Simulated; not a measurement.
# Charge state −1 of H_O in MgO (Fm-3m), part 2 of 2

One charge state (−1) of a hydrogen on a lattice site in MgO (Fm-3m), run in a cell of 54 host atoms with 1 O taken out and 1 H put in.

Plane-wave PAW DFT, r2SCAN; relaxation and single points of a defect supercell at fixed charge in a uniform background.

So far: The structure; Relaxation, r2SCAN.

**3. Single point on the relaxed structure**

Level of this step: plane-wave PAW DFT, r2SCAN; single point of a charged defect supercell on the structure relaxed with r2SCAN.

The relaxed structure is kept and the sampling changed to a 2×2×2 shifted mesh. This run also reports how far each state near the gap is spread.

The sampling is now a 2×2×2 shifted mesh.

Input file qm1.point/input.yaml:

```yaml
crystal:
  checkpoint: "../qm1.relax.run"
  host: checkpoint
total_charge: -1
basis:
  ecutwfc: 500
  xc_grid: 2
hamiltonian:
  xc: r2scan
kpoints:
  mp_grid: { grid: [2, 2, 2], shift: [0.5, 0.5, 0.5] }
scf:
  occupations: { method: fermi_dirac, width: 0.01 }
  max_iter: 60
output:
  forces: true
  eigenvalues: true
  charged_corrections:
    epsilon: 3.23
    static_epsilon: 10.09
    defect_position: [0.5, 0.5, 0.5]
  eigenstates: { localisation: true }
  populations: true
  band_densities: [{ bands: [v1, v1] }, { bands: [c1, c1] }]
  write_density: true
  write_potential: true
  volumetric_format: npy
checkpoint:
  read: "../qm1.relax.run"
  write: "../qm1.point.run"
  compress: false
  write_wavefunctions: false
  write_every: 100000
```

Started as:

```bash
$ dft run input.yaml --threads 4 --pin off --max-ram 7536MiB --backend cpu --events-out ev --progress --plain --runs-dir out
```

Numbers of over 12 decimals in the logs are rounded to 6 here.

Log:

```text
[...]
crystal.checkpoint: the structure is that of <dir>, a `relax` run, at its step 14: its result, under r2scan at a charge of -1 e; 54 atoms read, 0 with a starting moment; crystal.structure_sha256 for this input is
[...]
Crystal: 54 atoms, lattice volume = 501.666 Å³
Basis set: ecut = 500 eV, 12675 PW (Γ), exchange–correlation on 144×144×144 points (8 copies of the dense FFT grid, shifted against one another)
Bands: 268, of which v1, the nominal top of the filled ones, is band 214 counted from 1 (213 counted from 0)
Symmetry: 1 space group operations
[...]
k-points: 4 of 8 (time reversal used)
[...]
SCF iter   7: F=-66883.088485 eV  HF=-66883.088485 eV  |F-HF|=5.62e-9  |Δ(HF+E_count)|=   5.83e-8  Δρ=2.04e-6  dr2=1.46e-8  dr2_τ=1.66e-9  ethr=2.34e-11  ⟨swp⟩=11.5  Hψ=6625  notcnv=0
SCF 1 converged in 7 iterations: F = -66883.088485 eV  dr2 = 1.46e-8
[...]
SCF converged after 7 iterations
Free energy (F): -66883.088485 eV
[...]
Internal energy: -66883.088485 eV  (E = F + TS)
E sigma→0 (E₀):  -66883.088485 eV
Fermi energy:    13.188787 eV
[...]
--- Forces (eV/Å), atoms counted from 1 ---
  atom   1  Mg     0.00074781     0.00106255     0.00046359
  atom   2  O     -0.00282123    -0.00161378    -0.00223840
  [... 13 atoms left out ...]
  atom  16  O      0.01531655    -0.04617632    -0.01933685
  [... 11 atoms left out ...]
  atom  28  H     -0.01174427    -0.00847634    -0.01005262
  atom  29  Mg     0.01409258     0.01404129     0.06931212
  [... 2 atoms left out ...]
  atom  32  O     -0.02025736    -0.04652582     0.01605889
  atom  33  Mg     0.01307157     0.06885422     0.01343030
  [... 1 atom left out ...]
  atom  35  Mg    -0.12435350     0.02089988     0.02061235
  [... 8 atoms left out ...]
  atom  44  O     -0.04666726    -0.01999095     0.01549116
  atom  45  Mg     0.06830248     0.01166755     0.01304850
  [... 1 atom left out ...]
  atom  47  Mg     0.02237336    -0.12460257     0.02260878
  [... 3 atoms left out ...]
  atom  51  Mg     0.02205706     0.02197181    -0.12521642
  [... 3 atoms left out ...]
  max |Σ_I F_I| component: 2.29e-2 eV/Å
--- Charged-cell corrections in eV (Makov–Payne, q = -1.000 e, ε = 3.230 of the electrons, 10.090 with the ions) ---
[...]
E_corr1          = +0.810253  (monopole, q²α_M/2εL)
  F Makov-Payne    = n/a  (the rows are of the electrons' constant alone; dft place-levels tells what screens the charge)
[...]
--- Band table (eV) ---
[...]
[... further k-points left out ...]
--- Löwdin populations: 54 sites ---
  site symbol       q [e]
     0     Mg      8.4411
     1      O      7.4248
  [... 13 atoms left out ...]
    15      O      7.4265
  [... 11 atoms left out ...]
    27      H      1.7428
    28     Mg      8.4900
  [... 2 atoms left out ...]
    31      O      7.4265
    32     Mg      8.4900
  [... 1 atom left out ...]
    34     Mg      8.6825
  [... 8 atoms left out ...]
    43      O      7.4265
    44     Mg      8.4901
  [... 1 atom left out ...]
    46     Mg      8.6826
  [... 3 atoms left out ...]
    50     Mg      8.6825
  [... 3 atoms left out ...]
  spilling = 0.010018 (of n_electrons = 428.000000)
--- Band densities, each state counted as filled ---
  window                                       electrons  max residual (eV)  cut levels
  bands: [v1, v1]                               2.000000             2.5e-9           0
  bands: [c1, c1]                               2.000000             3.1e-4           0
```

The job ended after 70 s (4 threads of Arm Neoverse V1, shared host; peak memory 3.4 GiB; 4.5 min of CPU time).

Under r2SCAN at a 2×2×2 shifted mesh the largest force component on this structure is 0.13 eV/Å, so it isn't at rest in these settings.

States next to the filling edge at the first k-point, on the run's own zero (eigenstates.tsv). The participation number counts the atoms that a state is spread over, of 54; bands count from 0.

```
spin  band  energy (eV)  occupation  participation  largest share on  share
both   208        7.286        2.00           23.7               O10   0.09
both   209        7.286        2.00           23.6               O26   0.09
both   210        7.572        2.00           20.8               O22   0.09
both   211        7.572        2.00           20.8               O48   0.09
both   212        8.686        2.00            6.3               H28   0.32
both   213       12.025        2.00           10.6               H28   0.19
both   214       14.147        0.00           51.6                O6   0.03
both   215       15.311        0.00           16.9              Mg33   0.12
both   216       15.312        0.00           16.9              Mg45   0.10
both   217       15.882        0.00           49.3                O2   0.03
both   218       16.329        0.00           49.4              Mg27   0.03
```

Under r2SCAN at the first k-point of a 2×2×2 shifted mesh, the highest filled state is spread over 11 of 54 atoms, and the lowest empty one, 2.12 eV above it, is spread over 52 of 54 atoms.

Valence electrons by atom (Löwdin), nearest atoms first, with the excess over far atoms of the same element, which can also hold differences between inequivalent host sites (the log counts sites from 0):

```
atom  distance from the centre (Å)  electrons  excess
 H28                          1.48      1.743       -
Mg33                          2.08      8.490   0.050
Mg45                          2.09      8.490   0.050
Mg29                          2.09      8.490   0.050
Mg51                          2.10      8.683   0.242
Mg35                          2.10      8.682   0.242
Mg47                          2.11      8.683   0.242
 O32                          2.98      7.427   0.000
```

Smooth density of the highest filled band in the ac plane at fractional y = 0.500, through the centre, with atoms of O within 0.45 Å of it.

Ten steps, logarithmic in the rise over the least value, from '0' (0.00 Å⁻³) to '9' (0.15 Å⁻³), each cell a mean:
```
2221000001344322100000012
2333000000245432100000001
1245320000147632100121000
0135663000368731100132100
0001685012169950000133100
0000353134435751000001100
0000010356665320000000000
1000002467888753100000001
2210012467899986410001112
3441111257899998631312222
3465531124789999853774532
2366872243478999863797753
2124873467546899975487654
2101452478864689886244233
2100110368985468876411002
1000000257875246765310000
0000000024554214543100000
0000000000122102221331000
0012100000367521102675100
0002200000379731001576200
0000220000036630000125521
1000010000014652000003432
2100000001112453100001332
2210000001222233210001122
```
Columns run along a (8.9 Å), rows up along c (8.9 Å). Atoms in or near the plane, at fractional coordinates: O at (0.17, 0.17), O at (0.14, 0.51), O at (0.17, 0.84), O at (0.51, 0.14), O at (0.50, 0.84), O at (0.84, 0.17), O at (0.84, 0.50), O at (0.84, 0.84).

Smooth density of the lowest empty band in the ac plane at fractional y = 0.500, through the centre, with atoms of O within 0.45 Å of it.

Ten steps, logarithmic in the rise over the least value, from '_' (0.000 Å⁻³) to '@' (0.057 Å⁻³), each cell a mean:
```
++++==------==----..__....::::::::......::--==++**
++==----::::--==--....----::::--::..__::--::--==++
==--==####++::----..==####**--::--::..++####----==
==::==%%@@%%==::------##@@%%++::--::..==##%%**::--
----::**@@%%++::====::++####++..::--::::++####--..
----::::++**----++**++------::__::----::::--==::..
::------::::--++**##**++--..____::------::..____..
::::----==++**####%%####++==::..::::--------::::::
......::--++**##%%%%%%##**++--..........::::----::
....==++----**####%%####**++==--::____..----::::::
::::++%%%%--==**######**++++====--::__--****==::::
::::++%%@@**::==******++====++++++==::==%%%%##--::
::::==**##**::::==++++====++**##****==::##%%##--..
::--::--==--__..--==++++++**########**----++++::__
::------::....::----==++****##%%%%##**++--::..__..
::::------------------==++####%%%%##**++==----::::
::......::--====--::::::==**########++==----------
::__..::::::--==--::____..--++****++--::--::::--==
--..==##**--::----::__==**==::++++==::**%%##--::==
==::==%%%%**::::--::::**%%%%++::====::**@@@@##::--
====::**%%##==..----::++%%%%##::----::--%%%%##----
++++==::==++--__::------++**++::::----::--++==--==
++++++==::..__..::----::::--::....--------::--==++
**++++====----::::::::::::::::..::::------====++++
```
Columns run along a (8.9 Å), rows up along c (8.9 Å). Atoms in or near the plane, at fractional coordinates: O at (0.17, 0.17), O at (0.14, 0.51), O at (0.17, 0.84), O at (0.51, 0.14), O at (0.50, 0.84), O at (0.84, 0.17), O at (0.84, 0.50), O at (0.84, 0.84).

Electrostatic potential energy in the ac plane at fractional y = 0.500, through the centre, with atoms of O within 0.45 Å of it. With pseudopotentials it is smooth inside the atoms' cores, unlike the true potential.

Ten even steps from '_' (-35 eV) to '@' (14 eV), each cell a mean:
```
@@@@@@@@@@@@@@%%@@@@@@@@@@@@@@@@@@@@@@@@@@@@@@@@@@
@@@@%%**%%@@@@%%@@@@%%**##@@@@@@@@@@@@####%%@@@@@@
@@@@++..::**@@@@@@@@##::..==%%@@@@@@%%==..--##@@@@
@@@@**..__..##@@@@@@%%::____++@@@@@@@@==____--%%@@
@@@@%%==__..**@@@@@@@@**::__--@@@@@@@@%%::__::##@@
@@@@@@%%**==##@@@@@@@@@@##++**@@@@@@@@@@%%++++%%@@
@@@@@@@@@@@@@@@@@@@@@@@@@@@@@@@@@@@@%%@@@@@@@@@@@@
@@@@@@@@@@@@@@@@@@@@@@@@@@@@@@@@@@@@@@@@@@@@@@@@@@
@@@@@@@@@@@@@@@@@@@@@@@@@@@@@@@@@@@@@@@@@@@@@@@@@@
@@%%****%%@@@@@@@@@@@@@@@@@@@@@@@@@@@@%%##%%@@@@@@
@@##::..--%%@@@@@@@@@@@@@@@@@@@@@@@@@@==..--##@@@@
@@%%--____==@@@@@@@@@@@@@@@@@@@@@@@@@@++____--%%@@
@@@@##--..--%%@@@@@@@@@@@@@@@@@@@@@@@@%%--__..##@@
@@@@@@%%**##@@@@@@@@%%@@@@@@@@@@@@@@@@@@%%++++%%@@
@@@@@@@@@@@@@@@@@@@@%%@@@@@@@@@@@@@@@@@@@@@@@@@@@@
@@@@@@@@@@@@@@@@@@@@@@@@@@@@@@@@@@@@@@@@@@@@@@@@@@
@@@@@@@@@@@@%%%%@@@@@@@@@@@@@@@@@@@@@@@@@@@@@@%%@@
@@@@%%##%%@@@@%%@@@@@@@@@@@@@@@@@@@@@@%%##%%@@@@%%
@@@@++..::**@@@@@@@@%%++==##@@@@@@@@%%==..--##@@@@
@@@@**..__..##@@@@@@%%--__..**@@@@@@@@==____--%%@@
@@@@%%==__..++@@@@@@@@++____::%%@@@@@@%%::__::##@@
@@@@@@%%**==##@@@@@@@@%%++::--%%@@@@@@@@%%++++%%@@
@@%%@@@@@@@@@@@@@@@@@@@@@@%%##@@@@@@@@@@@@@@@@@@@@
@@@@@@@@@@@@@@@@@@@@@@@@@@@@@@@@@@@@@@@@@@@@@@@@@@
```
Columns run along a (8.9 Å; values clipped at the 3rd and 97th percentile), rows up along c (8.9 Å). Atoms in or near the plane, at fractional coordinates: O at (0.17, 0.17), O at (0.14, 0.51), O at (0.17, 0.84), O at (0.51, 0.14), O at (0.50, 0.84), O at (0.84, 0.17), O at (0.84, 0.50), O at (0.84, 0.84).

**4. A twin run**

A result that moves with a numerical setting isn't converged in it, so settings are changed against the first run's last step.

Input file qm1.try0/input.yaml:

```yaml
crystal:
  lattice:
    - [0.0, 6.30659265, 6.30659265]
    - [6.30659265, 0.0, 6.30659265]
    - [6.30659265, 6.30659265, 0.0]
  atoms:
    - { symbol: Mg, position: [0.0017673, 0.00061859, 0.00187486] }
    - { symbol: O, position: [0.16851965, 0.16738565, 0.16861265] }
[... 9 atom lines left out ...]
    - { symbol: O, position: [0.16710114, 0.50040325, 0.83638422] }
[... 3 atom lines left out ...]
    - { symbol: O, position: [0.16709824, 0.83516707, 0.50161702] }
[... 11 atom lines left out ...]
    - { symbol: H, position: [0.43250981, 0.43141484, 0.43264985] }
    - { symbol: Mg, position: [0.33499597, 0.33386553, 0.6666362] }
[... 2 atom lines left out ...]
    - { symbol: O, position: [0.50151245, 0.83517289, 0.16719965] }
    - { symbol: Mg, position: [0.33501627, 0.66539415, 0.33512461] }
[... 1 atom line left out ...]
    - { symbol: Mg, position: [0.34036684, 0.66577333, 0.66700084] }
[... 4 atom lines left out ...]
    - { symbol: O, position: [0.836336, 0.16594591, 0.50162496] }
[... 3 atom lines left out ...]
    - { symbol: O, position: [0.83631401, 0.50037933, 0.16720445] }
    - { symbol: Mg, position: [0.66653529, 0.33387363, 0.33513965] }
[... 1 atom line left out ...]
    - { symbol: Mg, position: [0.666909, 0.33921218, 0.66700716] }
[... 3 atom lines left out ...]
    - { symbol: Mg, position: [0.66692819, 0.66578283, 0.34042862] }
[... 2 atom lines left out ...]
    - { symbol: O, position: [0.83518438, 0.83404419, 0.83528739] }
  host:
    repeats: [3, 3, 3]
    atoms:
      - { symbol: Mg, position: [0.0, 0.0, 0.0] }
      - { symbol: O, position: [0.5, 0.5, 0.5] }
total_charge: -1
basis:
  ecutwfc: "550 eV"
  xc_grid: 2
hamiltonian:
  xc: r2scan
kpoints:
  mp_grid: { grid: [1, 1, 1], shift: [0.25, 0.25, 0.25] }
scf:
  occupations: { method: fixed }
  max_iter: 60
output:
  forces: true
  eigenvalues: true
  charged_corrections:
    epsilon: 3.23
    static_epsilon: 10.09
    defect_position: [0.5, 0.5, 0.5]
```

Log:

```text
[...]
Crystal: 54 atoms, lattice volume = 501.666 Å³
Basis set: ecut = 550 eV, 14649 PW (Γ), exchange–correlation on 144×144×144 points (8 copies of the dense FFT grid, shifted against one another)
Bands: 268, of which v1, the nominal top of the filled ones, is band 214 counted from 1 (213 counted from 0)
Symmetry: 1 space group operations
[...]
k-points: 1
[...]
SCF iter   1: F=—  HF=-66880.578294 eV  |F-HF|=—  |Δ(HF+E_count)|=         —  Δρ=1.15e-2  dr2=1.44e0  dr2_τ=1.91e0  ethr=1.77e-3  ⟨swp⟩=5.0  Hψ=855  notcnv=0  defer=51
[...]
SCF iter   3: F=—  HF=-66882.567317 eV  |F-HF|=—  |Δ(HF+E_count)|=   1.42e-1  Δρ=4.02e-3  dr2=5.79e-2  dr2_τ=8.73e-3  ethr=1.23e-4  ⟨swp⟩=3.0  Hψ=333  notcnv=0  defer=31
automatic band count: iteration 3 solves 248 bands in place of 268: the levels show a gap, and the empty bands left out lie too high to hold charge; the band table lists the bands solved (type scf.n_extra_bands for more)
SCF iter   4: F=—  HF=-66882.555305 eV  |F-HF|=—  |Δ(HF+E_count)|=   1.20e-2  Δρ=8.77e-4  dr2=2.76e-3  dr2_τ=4.03e-4  ethr=1.35e-5  ⟨swp⟩=3.0  Hψ=395  notcnv=0  defer=31
[...]
SCF iter   9: F=-66882.556049 eV  HF=-66882.556049 eV  |F-HF|=3.60e-8  |Δ(HF+E_count)|=   6.43e-8  Δρ=3.98e-6  dr2=6.58e-8  dr2_τ=7.47e-9  ethr=2.34e-11  ⟨swp⟩=11.0  Hψ=1224  notcnv=0
SCF 1 converged in 9 iterations: F = -66882.556049 eV  dr2 = 6.58e-8
[...]
SCF converged after 9 iterations
Free energy (F): -66882.556049 eV
[...]
Internal energy: -66882.556049 eV  (E = F + TS)
E sigma→0 (E₀):  -66882.556049 eV
Fermi energy:    11.951612 eV
[...]
--- Forces (eV/Å), atoms counted from 1 ---
  atom   1  Mg     0.00068625     0.00094411     0.00038759
  atom   2  O     -0.00185108    -0.00073942    -0.00128108
  [... 13 atoms left out ...]
  atom  16  O     -0.00020282     0.00030791    -0.00100613
  [... 11 atoms left out ...]
  atom  28  H     -0.00231277     0.00101216    -0.00053597
  atom  29  Mg     0.00248491     0.00234954    -0.01451963
  [... 2 atoms left out ...]
  atom  32  O     -0.00197236     0.00003360     0.00049097
  atom  33  Mg     0.00144533    -0.01499978     0.00178511
  [... 1 atom left out ...]
  atom  35  Mg     0.00858742     0.00246802     0.00223031
  [... 8 atoms left out ...]
  atom  44  O     -0.00000420    -0.00167499    -0.00013395
  atom  45  Mg    -0.01561545    -0.00004556     0.00138832
  [... 1 atom left out ...]
  atom  47  Mg     0.00402790     0.00830437     0.00420804
  [... 3 atoms left out ...]
  atom  51  Mg     0.00370203     0.00352831     0.00773961
  [... 3 atoms left out ...]
  max |Σ_I F_I| component: 2.18e-2 eV/Å
[...]
E_corr1          = +0.810253  (monopole, q²α_M/2εL)
[...]
--- Band table (eV) ---
[...]
```

Wall time 20 s (4 threads); peak memory 1.5 GiB; 74 s of CPU time.

The change under test: basis.ecutwfc = "550 eV" (was 500). Keys that steer the run, such as step limits, occupations and the start, can differ too, as the input shows.

The energy moves by -0.046 eV against the sound run on this structure.

From the caveats of place-levels on the r2SCAN run of this state at a 2×2×2 shifted mesh, each cut to its opening words:

- charge −1: its alignment with the host at atomic sites is doubtful: the cell is too small to show whether the defect's potential has decayed: take a larger one

**5. Results**

```
charge                                                                 : −1
total moment                                                           : none, the run has no spin polarisation
energy gained in the first finished relaxation of this state as set up : 1.83 eV, from the randomly displaced start
largest displacement from the ideal sites                              : 1.48 Å
neighbours of H28                                                      : Mg 1.73, Mg 1.73, Mg 1.73, Mg 2.02, O 2.12, O 2.12, O 2.12 Å
move of H28 off its site                                               : 1.48 Å
highest filled state at the first k-point                              : spread over 11 of 54 atoms
lowest empty state at the first k-point                                : 2.12 eV above it, spread over 52 of 54 atoms
```

What this shows: At charge −1 the cell relaxes by 1.83 eV from its start (a figure that depends in part on that start) in its first finished relaxation; after the last one (r2SCAN) atoms stand up to 1.48 Å from the ideal sites; at the first k-point the highest filled state is spread over 11 of 54 atoms and the lowest empty one lies 2.12 eV above it. place-levels (r2SCAN) holds charge −1 at 0 μB, and puts (0/−1) at 5.96 eV above the valence top, with a gap of 5.68 eV. The energy fell by 1.831 eV from the randomly displaced start; against the sites as typed, H28 ends farthest off, by 1.48 Å, once the mean shift is taken out. H28 ends 1.48 Å from where it was put, so the defect's name tells the start alone. Against a neutral run at the same places, place-levels reads the difference in charge as narrow (0.64 Å where it is widest against the cell, wide from 1.26 Å); the carrier so read can be that of either run. What this leaves open: the images are only 8.9 Å apart; r2SCAN makes the gap too small and tends to spread out bound carriers; force components of up to 0.13 eV/Å remain in a run at the final settings.

[Logs are printed without paths, hosts, clocks, repeated set-up lines and the standing remarks that a program may print on its own settings, such as how far it seeks lower states.]

[Hosts, paths, dates, database ids (printed as entryN), source tags and the programs' standing remarks are cut or masked in the printed files.]

[A defect's name tells the site on which it was built; relaxed atoms can leave that site.]

[For some hosts the program warned that the k-mesh of the response run may be too coarse for force constants and the static dielectric constant; such warnings are not shown here.]
